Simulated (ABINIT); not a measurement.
# Mg2Si (Fm-3m): G0W0 with ABINIT, start to end, part 2 of 3

Aim: the G0W0 gap of Mg2Si (Fm-3m) on PBE, step by step.

ABINIT 10.8.3; PBE and many-body steps on it, plane waves. Known limits of the many-body steps: not at the basis limit; mesh may overstate the screening; coarse k mesh.

So far. Step 2 (Ground state): The gap is indirect, with the least direct gap 1.66 eV higher.

### 3. Bands along the symmetry lines

Level of this step: DFT, PBE, plane waves, norm-conserving pseudopotentials (ABINIT).

The cheap functional maps the bands first; the places of the edges decide which points the dearer methods must see.

File run.abi:

```
acell 3*1.0 Angstrom
rprim 
  -0.000000000000 3.175000000000 3.175000000000
  3.175000000000 -0.000000000000 3.175000000000
  3.175000000000 3.175000000000 -0.000000000000
ntypat 2
znucl 12 14
natom 3
typat 1 1 2
xred 
  0.250000000000 0.250000000000 0.250000000000
  0.750000000000 0.750000000000 0.750000000000
  0.000000000000 0.000000000000 0.000000000000
pp_dirpath "pseudos"
pseudos "Mg.upf, Si.upf"
ecut 38
iscf -2
irdden 1
kptopt 0
nkpt 50
kpt 
  0.00000000 0.00000000 0.00000000
  0.06250000 0.00000000 0.06250000
  0.12500000 0.00000000 0.12500000
  0.18750000 0.00000000 0.18750000
  0.25000000 0.00000000 0.25000000
  0.31250000 0.00000000 0.31250000
  0.37500000 0.00000000 0.37500000
  0.43750000 0.00000000 0.43750000
  0.50000000 0.00000000 0.50000000
  0.51562500 0.03125000 0.51562500
  0.53125000 0.06250000 0.53125000
  0.54687500 0.09375000 0.54687500
  0.56250000 0.12500000 0.56250000
  0.57812500 0.15625000 0.57812500
  0.59375000 0.18750000 0.59375000
  0.60937500 0.21875000 0.60937500
  0.62500000 0.25000000 0.62500000
  0.37500000 0.37500000 0.75000000
  0.32812500 0.32812500 0.65625000
  0.28125000 0.28125000 0.56250000
  0.23437500 0.23437500 0.46875000
  0.18750000 0.18750000 0.37500000
  0.14062500 0.14062500 0.28125000
  0.09375000 0.09375000 0.18750000
  0.04687500 0.04687500 0.09375000
  0.00000000 0.00000000 0.00000000
  0.06250000 0.06250000 0.06250000
  0.12500000 0.12500000 0.12500000
  0.18750000 0.18750000 0.18750000
  0.25000000 0.25000000 0.25000000
  0.31250000 0.31250000 0.31250000
  0.37500000 0.37500000 0.37500000
  0.43750000 0.43750000 0.43750000
  0.50000000 0.50000000 0.50000000
  0.50000000 0.46875000 0.53125000
  0.50000000 0.43750000 0.56250000
  0.50000000 0.40625000 0.59375000
  0.50000000 0.37500000 0.62500000
  0.50000000 0.34375000 0.65625000
  0.50000000 0.31250000 0.68750000
  0.50000000 0.28125000 0.71875000
  0.50000000 0.25000000 0.75000000
  0.50000000 0.21875000 0.71875000
  0.50000000 0.18750000 0.68750000
  0.50000000 0.15625000 0.65625000
  0.50000000 0.12500000 0.62500000
  0.50000000 0.09375000 0.59375000
  0.50000000 0.06250000 0.56250000
  0.50000000 0.03125000 0.53125000
  0.50000000 0.00000000 0.50000000
istwfk *1
nband 22
nbdbuf 5
tolwfr 1e-07
nstep 50
prtwf 0
prtvol 0
indata_prefix "in"
outdata_prefix "out"
tmpdata_prefix "tmp"
```

Launch:

```
> OMP_NUM_THREADS=1 mpirun -n 4 abinit run.abi > log
```

Numbers of over 12 decimals in the logs are rounded to 6 here.

The log of the run:

```text
.Version 10.8.3 of ABINIT. v10.8.2 released Aug 2026.

 Symmetries : space group Fm -3 m (#225); Bravais cF (face-center cubic)
[... echo of the input left out ...]
== DATASET  1 ==================================================================
-   mpi_nproc: 4, omp_nthreads: 1 (-1 if OMP is not activated)

--- !DatasetInfo
iteration_state: {dtset: 1, }
dimensions: {natom: 3, nkpt: 50, mband: 22, nsppol: 1, nspinor: 1, nspden: 1, mpw: 4909, }
cutoff_energies: {ecut:  38.0, pawecutdg:  -1.0, }
electrons: {nelect:   2.40000000E+01, charge:   0.00000000E+00, occopt:   1.00000000E+00, tsmear:   1.00000000E-02, }

 Real(R)+Recip(G) space primitive vectors, cartesian coordinates (Bohr,Bohr^-1):
 R(1)=  0.0000000  5.9998804  5.9998804  G(1)= -0.0833350  0.0833350  0.0833350
 R(2)=  5.9998804  0.0000000  5.9998804  G(2)=  0.0833350 -0.0833350  0.0833350
 R(3)=  5.9998804  5.9998804  0.0000000  G(3)=  0.0833350  0.0833350 -0.0833350
 Unit cell volume ucvol=  4.3197418E+02 bohr^3
 Angles (23,13,12)=  6.00000000E+01  6.00000000E+01  6.00000000E+01 degrees

 getcut: wavevector=  0.0000  0.0000  0.0000  ngfft=  48  48  48
         ecut(hartree)=     38.000   => boxcut(ratio)=   2.03858

--- Pseudopotential description ------------------------------------------------
- Mg Generated using ONCVPSP code by D. R. Hamann
- 12.00000  10.00000  171031                  znucl, zion, pspdat
12 -101130 1 -1 1510                          pspcod,pspxc,lmax,lloc,mmax
     nproj     2     2     0
  pspatm : epsatm=    9.22893308
         --- l  ekb(1:nproj) -->
             0    2.250005   -0.808630
             1   -6.469357   -2.503313
 pspatm: atomic psp has been read  and splines computed

- Si Generated using ONCVPSP code by D. R. Hamann
- 14.00000   4.00000  171031                  znucl, zion, pspdat
12 -101130 2 -1 1510                          pspcod,pspxc,lmax,lloc,mmax
     nproj     2     2     2
  pspatm : epsatm=    9.34321561
         --- l  ekb(1:nproj) -->
             0    5.168965    0.829883
[...]
pspatm: atomic psp has been read  and splines computed

--------------------------------------------------------------------------------

================================================================================
 prteigrs : about to open file out_EIG
 Non-SCF case, kpt    1 (  0.00000  0.00000  0.00000), residuals and eigenvalues=
  1.58E-08  2.35E-08  1.25E-08  2.96E-08  5.42E-08  1.30E-08  1.71E-08  8.31E-08
  1.72E-08  2.31E-08  3.87E-08  9.24E-08  2.17E-08  3.21E-08  5.11E-08  7.43E-08
  9.19E-09  2.16E-08  4.91E-08  4.15E-08  7.48E-08  2.56E-07
 -2.6410E+00 -2.6409E+00 -1.4200E+00 -1.4200E+00 -1.4200E+00 -1.4195E+00
 -1.4195E+00 -1.4195E+00 -1.8403E-01  1.5113E-01  1.5113E-01  1.5113E-01
[...]
3.8913E-01  4.1955E-01  4.1955E-01  4.1955E-01
 Non-SCF case, kpt    2 (  0.06250  0.00000  0.06250), residuals and eigenvalues=
[...]
3.9816E-01  4.2283E-01  4.2283E-01  4.3870E-01
 Non-SCF case, kpt    3 (  0.12500  0.00000  0.12500), residuals and eigenvalues=
[...]
4.2192E-01  4.3281E-01  4.3281E-01  4.6657E-01
[...]
Non-SCF case, kpt   49 (  0.50000  0.03125  0.53125), residuals and eigenvalues=
[...]
Non-SCF case, kpt   50 (  0.50000  0.00000  0.50000), residuals and eigenvalues=
[...]
--- !ResultsGS
iteration_state: {dtset: 1, }
comment   : Summary of ground state results
lattice_vectors:
- [ -0.0000000,   5.9998804,   5.9998804, ]
- [  5.9998804,  -0.0000000,   5.9998804, ]
- [  5.9998804,   5.9998804,  -0.0000000, ]
lattice_lengths: [   8.48511,    8.48511,    8.48511, ]
lattice_angles: [ 60.000,  60.000,  60.000, ] # degrees, (23, 13, 12)
lattice_volume:   4.3197418E+02
convergence: {deltae:  0.000E+00, res2:  0.000E+00, residm:  9.987E-08, diffor:  0.000E+00, }
etotal    :  -1.23040071E+02
entropy   :   0.00000000E+00
fermie    :   1.51128634E-01
cartesian_stress_tensor: null
pressure_GPa: null
xred      :
- [  2.5000E-01,   2.5000E-01,   2.5000E-01, Mg]
- [  7.5000E-01,   7.5000E-01,   7.5000E-01, Mg]
- [  0.0000E+00,   0.0000E+00,   0.0000E+00, Si]
cartesian_forces: null
force_length_stats: {min: null, max: null, mean: null, }

 Integrated electronic density in atomic spheres:
 ------------------------------------------------
 Atom  Sphere_radius  Integrated_density
[...]
================================================================================

 ----iterations are completed or convergence reached----

 Mean square residual over all n,k,spin=   37.563E-09; max=  99.869E-09
 reduced coordinates (array xred) for    3 atoms
[...]
0.750000000000      0.750000000000      0.750000000000
       0.000000000000      0.000000000000      0.000000000000

 cartesian coordinates (angstrom) at end:
[...]
2      4.762500     4.762500     4.762500
    3      0.000000     0.000000     0.000000
 length scales=  1.889726125908  1.889726125908  1.889726125908 bohr
              =  1.000000000000  1.000000000000  1.000000000000 angstroms
 prteigrs : about to open file out_EIG
 Eigenvalues (hartree) for nkpt=  50  k points:
 kpt#   1, nband= 22, wtk=  1.00000, kpt=  0.0000  0.0000  0.0000 (reduced coord)
[...]
kpt#   2, nband= 22, wtk=  1.00000, kpt=  0.0625  0.0000  0.0625 (reduced coord)
[...]
kpt#   3, nband= 22, wtk=  1.00000, kpt=  0.1250  0.0000  0.1250 (reduced coord)
[...]
kpt#  49, nband= 22, wtk=  1.00000, kpt=  0.5000  0.0313  0.5313 (reduced coord)
[...]
0.44354    0.46027    0.47994    0.50057    0.50278    0.55463
 kpt#  50, nband= 22, wtk=  1.00000, kpt=  0.5000  0.0000  0.5000 (reduced coord)
  -2.64096   -2.64092   -1.42018   -1.42010   -1.42010   -1.41945   -1.41945   -1.41940
  -0.11089   -0.01199    0.07956    0.07956    0.15858    0.16609    0.44282    0.44282
   0.46018    0.46018    0.47537    0.48861    0.49673    0.55053

== END DATASET(S) ==============================================================
================================================================================

 -outvars: echo values of variables after computation  --------
            nband          22
             nkpt          50
          spgroup         225
 [... the other variables as echoed above ...]

 Calculation completed.
```

Elapsed: 16 s, on 4 MPI ranks of Arm Neoverse V1, shared host; peak memory 0.34 GiB.

Numbers from this step:

- gap: 0.2027 eV
- k of the valence top: 0, 0, 0
- k of the conduction bottom: 0.5, 0, 0.5
- least direct gap: 1.861 eV

The gap is 0.203 eV, as in the run before at this level.

The electronic bands at the labelled points (eV, zero at the top of the highest filled band):

```csv
point,band 9,band 10,band 11,band 12,band 13,band 14,band 15,band 16
Γ,-9.12,0.00,0.00,0.00,1.86,2.56,2.56,2.56
halfway,-8.39,-2.42,-1.26,-1.26,1.22,1.79,4.80,4.80
X,-7.13,-4.44,-1.95,-1.95,0.20,0.41,7.94,7.94
halfway,-7.12,-4.33,-2.60,-1.87,0.39,1.26,7.04,7.29
U,-7.15,-4.01,-3.44,-1.63,0.70,2.98,5.86,6.08
jump to K,-7.15,-4.01,-3.44,-1.63,0.70,2.98,5.86,6.08
halfway,-8.32,-2.90,-1.97,-0.39,2.37,3.38,3.46,3.79
Γ,-9.12,0.00,0.00,0.00,1.86,2.56,2.56,2.56
halfway,-8.58,-2.79,-0.43,-0.43,1.65,3.02,3.02,4.82
L,-7.69,-4.76,-0.70,-0.70,1.25,2.55,2.55,5.01
halfway,-7.43,-4.38,-2.49,-1.47,2.16,2.40,4.51,5.07
W,-7.08,-3.60,-3.60,-2.66,2.67,3.57,3.57,3.90
halfway,-7.11,-4.23,-2.66,-2.37,1.17,1.50,5.87,6.01
X,-7.13,-4.44,-1.95,-1.95,0.20,0.41,7.94,7.94
```

The electronic bands as a text plot (rows in eV, shown from -8.0 to 3.9 only):

```
    3.7 |                     +++++++                +   ++
    3.2 |  ++             +     +++      ++++       +   ++ +
    2.7 |+++++           +       ++++++++++  +++++++   + ++++
    2.2 | +++                 +++  +++  +++         +++++   +
    1.7 |+   +++        +   ++        ++   ++++   +++        +
    1.2 |     ++++     +   +                   +++           ++
    0.7 |       +++++ +  ++                                   +++
    0.2 |*         ++++++            ****                       +
   -0.3 | ***                   ******  *****
   -0.8 |  ***              ****   **        ********
   -1.3 |     **           *     ****    **         ***
   -1.8 |    *  ***********     *          *         * *        *
   -2.3 |     **      *          **                   * **   ***
   -2.8 |              **     ***           *          *  ****
   -3.3 |       **       ** ****                        ** **
   -3.8 |         *       ****               **         *****
   -4.3 |          *******                     *      **     ****
   -4.8 |                                       ******
   -5.3 |
   -5.8 |
   -6.3 |
   -6.8 |
   -7.3 |          *********                          ***********
   -7.8 |         *         ****                ******
         Γ           X  U|K            Γ         L        W     X
```

### 4. Empty states on the mesh, 4×4×4 mesh, 1182 bands

The sums over transitions need many empty states on a uniform mesh; this step solves for them.

File run.abi:

```
acell 3*1.0 Angstrom
rprim 
  -0.000000000000 3.175000000000 3.175000000000
  3.175000000000 -0.000000000000 3.175000000000
  3.175000000000 3.175000000000 -0.000000000000
ntypat 2
znucl 12 14
natom 3
typat 1 1 2
xred 
  0.250000000000 0.250000000000 0.250000000000
  0.750000000000 0.750000000000 0.750000000000
  0.000000000000 0.000000000000 0.000000000000
pp_dirpath "pseudos"
pseudos "Mg.upf, Si.upf"
ecut 38
ngkpt 4 4 4
nshiftk 1
shiftk 0 0 0
kptopt 1
chksymbreak 0
irdden 1
istwfk *1
nband 1182
prtvol 0
optdriver 6
gwr_task "HDIAGO"
paral_kgb 0
occopt 1
indata_prefix "in"
outdata_prefix "out"
tmpdata_prefix "tmp"
```

The log of the run:

```text
[banner, memory and clock lines left out]
.Version 10.8.3 of ABINIT. v10.8.2 released Aug 2026.

 Symmetries : space group Fm -3 m (#225); Bravais cF (face-center cubic)
[... echo of the input left out ...]
== DATASET  1 ==================================================================
-   mpi_nproc: 4, omp_nthreads: 1 (-1 if OMP is not activated)

--- !DatasetInfo
iteration_state: {dtset: 1, }
dimensions: {natom: 3, nkpt: 8, mband: 1182, nsppol: 1, nspinor: 1, nspden: 1, mpw: 4909, }
cutoff_energies: {ecut:  38.0, pawecutdg:  -1.0, }
electrons: {nelect:   2.40000000E+01, charge:   0.00000000E+00, occopt:   1.00000000E+00, tsmear:   1.00000000E-02, }

.Using double precision arithmetic; gwpc =  8

- Reading GS density from: in_DEN

--- Pseudopotential description ------------------------------------------------
- Mg Generated using ONCVPSP code by D. R. Hamann
- 12.00000  10.00000  171031                  znucl, zion, pspdat
12 -101130 1 -1 1510                          pspcod,pspxc,lmax,lloc,mmax
     nproj     2     2     0
  pspatm : epsatm=    9.22893308
         --- l  ekb(1:nproj) -->
             0    2.250005   -0.808630
             1   -6.469357   -2.503313
 pspatm: atomic psp has been read  and splines computed

- Si Generated using ONCVPSP code by D. R. Hamann
- 14.00000   4.00000  171031                  znucl, zion, pspdat
12 -101130 2 -1 1510                          pspcod,pspxc,lmax,lloc,mmax
     nproj     2     2     2
  pspatm : epsatm=    9.34321561
         --- l  ekb(1:nproj) -->
             0    5.168965    0.829883
             1    2.571282    0.578307
             2   -2.427311   -0.488097
 pspatm: atomic psp has been read  and splines computed

   6.67225963E+02                                ecore*ucvol(ha*bohr**3)

 Total charge density [el/Bohr^3]
)     Maximum=    3.3929E+00  at reduced coord.    0.7292    0.7708    0.7917
)     Minimum=    1.5886E-03  at reduced coord.    0.0000    0.0000    0.0000
   Integrated=    2.4000E+01

 === KS gaps after direct diagonalization ===
 Indirect band gap semiconductor
 Fundamental gap:     0.203 (eV)
   VBM:     4.112 (eV) at k: [ 0.0000E+00,  0.0000E+00,  0.0000E+00]
   CBM:     4.315 (eV) at k: [ 5.0000E-01,  5.0000E-01,  0.0000E+00]
 Direct gap:         1.861 (eV) at k: [ 0.0000E+00,  0.0000E+00,  0.0000E+00]

== END DATASET(S) ==============================================================

 -outvars: echo values of variables after computation  --------
           etotal      0.0000000000E+00
            nband        1182
             nkpt           8
          spgroup         225
 [... the other variables as echoed above ...]

 Calculation completed.
```

Wall time 2.8 min (4 MPI ranks); peak memory 5.6 GiB.

This step gave:

```
gap                                                           : 0.2028 eV
k of the valence top                                          : 0, 0, 0
k of the conduction bottom                                    : 0.5, 0.5, 0
least direct gap                                              : 1.861 eV
k points computed                                             : 8
lowest point of the top converged band, above the valence top : 386.2882 eV
```

On this mesh the gap is 0.203 eV.

### 5. Screening, 4×4×4 mesh, 813 bands, screening to 390.5 eV

The RPA dielectric matrix is built and inverted for each q.

This step: RPA screening on PBE, plane waves, norm-conserving pseudopotentials.

Edit run.abi of step 4 so:

```diff
@@ -21,10 +21,11 @@
 chksymbreak 0
-irdden 1
 istwfk *1
-nband 1182
-prtvol 0
-optdriver 6
-gwr_task "HDIAGO"
-paral_kgb 0
 occopt 1
+irdwfk 1
+optdriver 3
+nband 813
+ecuteps 14.35
+inclvkb 2
+awtr 1
+symchi 1
 indata_prefix "in"
```

The log of the run:

```text
.Version 10.8.3 of ABINIT. v10.8.2 released Aug 2026.

 Symmetries : space group Fm -3 m (#225); Bravais cF (face-center cubic)
[... echo of the input left out ...]
== DATASET  1 ==================================================================
-   mpi_nproc: 4, omp_nthreads: 1 (-1 if OMP is not activated)

--- !DatasetInfo
iteration_state: {dtset: 1, }
dimensions: {natom: 3, nkpt: 8, mband: 813, nsppol: 1, nspinor: 1, nspden: 1, mpw: 4909, }
cutoff_energies: {ecut:  38.0, pawecutdg:  -1.0, }
electrons: {nelect:   2.40000000E+01, charge:   0.00000000E+00, occopt:   1.00000000E+00, tsmear:   1.00000000E-02, }

 SCREENING: Calculation of the susceptibility and dielectric matrices

 Based on a program developped by R.W. Godby, V. Olevano, G. Onida, and L. Reining.
 Incorporated in ABINIT by V. Olevano, G.-M. Rignanese, and M. Torrent.
.Using double precision arithmetic ; gwpc =  8

[... cell and pseudopotentials left out ...]
--------------------------------------------------------------------------------

 ==== K-mesh for the wavefunctions ====
 Number of points in the irreducible wedge :     8
[... list of points left out ...]
 Together with 48 symmetry operations and time-reversal symmetry
 yields    64 points in the full Brillouin Zone.

 ==== Q-mesh for the screening function ====
 Number of points in the irreducible wedge :     8
[... list of points left out ...]
 Together with 48 symmetry operations and time-reversal symmetry
 yields    64 points in the full Brillouin Zone.

 setmesh: FFT mesh size selected  =    40x   40x   40
          total number of points  =        64000

 vcoul_init : cutoff-mode = AUXILIARY_FUNCTION
 q-points for optical limit:   1
     1)      0.000010    0.000020    0.000030

- screening: taking advantage of time-reversal symmetry
- Maximum band index for partially occupied states nbvw = 12
- Remaining bands to be divided among processors   nbcw = 801
- Number of bands treated by each node ~200

 Number of electrons calculated from density =   24.0000; Expected =   24.0000
 average of density, n =  0.055559
 r_s =    1.6257
 omega_plasma =   22.7370 [eV]

 calculating chi0 at frequencies [eV] :
  1    0.000000E+00    0.000000E+00
  2    0.000000E+00    2.273696E+01

--------------------------------------------------------------------------------
  q-point number  1        q = ( 0.000000, 0.000000, 0.000000) [r.l.u.]
--------------------------------------------------------------------------------
[... chi0 elements left out ...]
 For q-point:  0.000010 0.000020 0.000030
  dielectric constant =  27.7317
  dielectric constant without local fields =  31.6053

  Average fulfillment of the sum rule on Im[epsilon] for q-point    1 :    101.46  [%]
[... wings left out ...]
  q-point number  2        q = ( 0.250000, 0.000000, 0.000000) [r.l.u.]
--------------------------------------------------------------------------------
[... chi0 elements left out ...]
  Average fulfillment of the sum rule on Im[epsilon] for q-point    2 :    105.00  [%]

 [... 6 further q-points ...]
```

Run time: 33 min. Hardware: 4 MPI ranks; peak memory 8.1 GiB.

Numbers from this step:

```
ε∞ with local fields, on this mesh, along the program's q direction : 27.73
the same without local fields                                       : 31.61
plasma frequency                                                    : 22.74 eV
plane waves in the screening matrix                                 : 1139
```

Local fields lower ε∞ by 12 %.

(Continued in part 3 of 3.)

[Paths, hosts, dates, memory and timing lines, banners, echoed tables and standing remarks are left out of the program output.]

[Logs are printed without paths, hosts, clocks, repeated set-up lines and the standing remarks that a program may print on its own settings, such as how far it seeks lower states.]

[Runs of the session that timed out or met a known fault of the program may be left out.]

[Hosts, paths, dates, database ids (printed as entryN), source tags and the programs' standing remarks are cut or masked in the printed files.]

[G0W0 gaps are taken among the corrected bands and points alone; a level outside them can change the order at an edge.]

[Where the unnamed code stands beside ABINIT at settings called matched, ABINIT's density can come from a denser mesh and the files from another edition; pairs whose starting gaps differed by over 0.03 eV were left out, so agreement reads better than it is.]
